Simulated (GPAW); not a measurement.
# The O K excitation threshold of IrO2 (Pa-3) under uniform strain

For each volume the threshold was computed as E(hole, excited electron kept) − E(ground) (GPAW, LDA, 12-atom cell, total energies on 5×5×5 k points, hole spin-paired, without spin-orbit coupling). The values are raw, 9 eV above the value with the free atom's term for the hole's spin taken off; only their change is used. The threshold is the spectrum's zero, where absorption may be weak, not the visible edge.

| volume | ln(V/V₀) | threshold (eV) |
| --- | --- | --- |
| V × 0.94 | -0.06188 | ? |
| V × 0.97 | -0.03046 | 534.533 |
| V × 1 | +0.00000 | 534.410 |
| V × 1.03 | +0.02956 | 534.296 |
| V × 1.06 | +0.05827 | 534.184 |

Q: Fit a straight line in ln(V/V₀), give its slope, and predict the threshold at V × 0.94.

The means of the given rows are x̄ = +0.01434 and Ē = 534.356 eV. Σ(x − x̄)(E − Ē) = -0.01717 and Σ(x − x̄)² = 0.004374, so the slope is -3.93 eV, and the line passes the given rows within 0.002 eV. At x = -0.06188 it gives 534.356 + (-3.93) × (-0.07622) = 534.655 eV. The run gives 534.658 eV, a miss of -0.003 eV over a total move of -0.474 eV. The slope is the clamped-ion volume deformation potential of the Fermi level against the O 1s level, with the hole's relaxation included: the threshold falls by 0.039 eV for 1 % of expansion. The excited electron's band filling changes with volume too and isn't taken out.

Measured cost of this study's runs, whether or not they are used above (GPAW, LDA, IrO2, 12 atoms, k-mesh 5×5×5, cutoff 500 eV), all on 4 MPI ranks of Intel Xeon 6975P-C (Granite Rapids), shared host:

| run | spectrum's k-mesh | empty bands | core hole | wall time |
| --- | --- | --- | --- | --- |
| SCF | – | – | – | 21 s |
| core-level spectrum | 7×7×7 | 93 | XCH | 90 s |
| core-level spectrum | 7×7×7 | 89 | XCH | 71 s |
| core-level spectrum | 7×7×7 | 91 | XCH | 91 s |
| core-level spectrum | 7×7×7 | 95 | XCH | 97 s |
| core-level spectrum | 7×7×7 | 97 | XCH | 97 s |

[Hosts, paths, dates, database ids (printed as entryN), source tags and the programs' standing remarks are cut or masked in the printed files.]

[Lists of maxima count a maximum above −3 eV only where it reaches 4 % of the highest in the window and stands out from its surroundings by 2 % of it (1.5 % where it reaches 55 %); shoulders and weaker maxima are passed over, and of the rest the first, up to two pre-edge ones and the few strongest are named.]
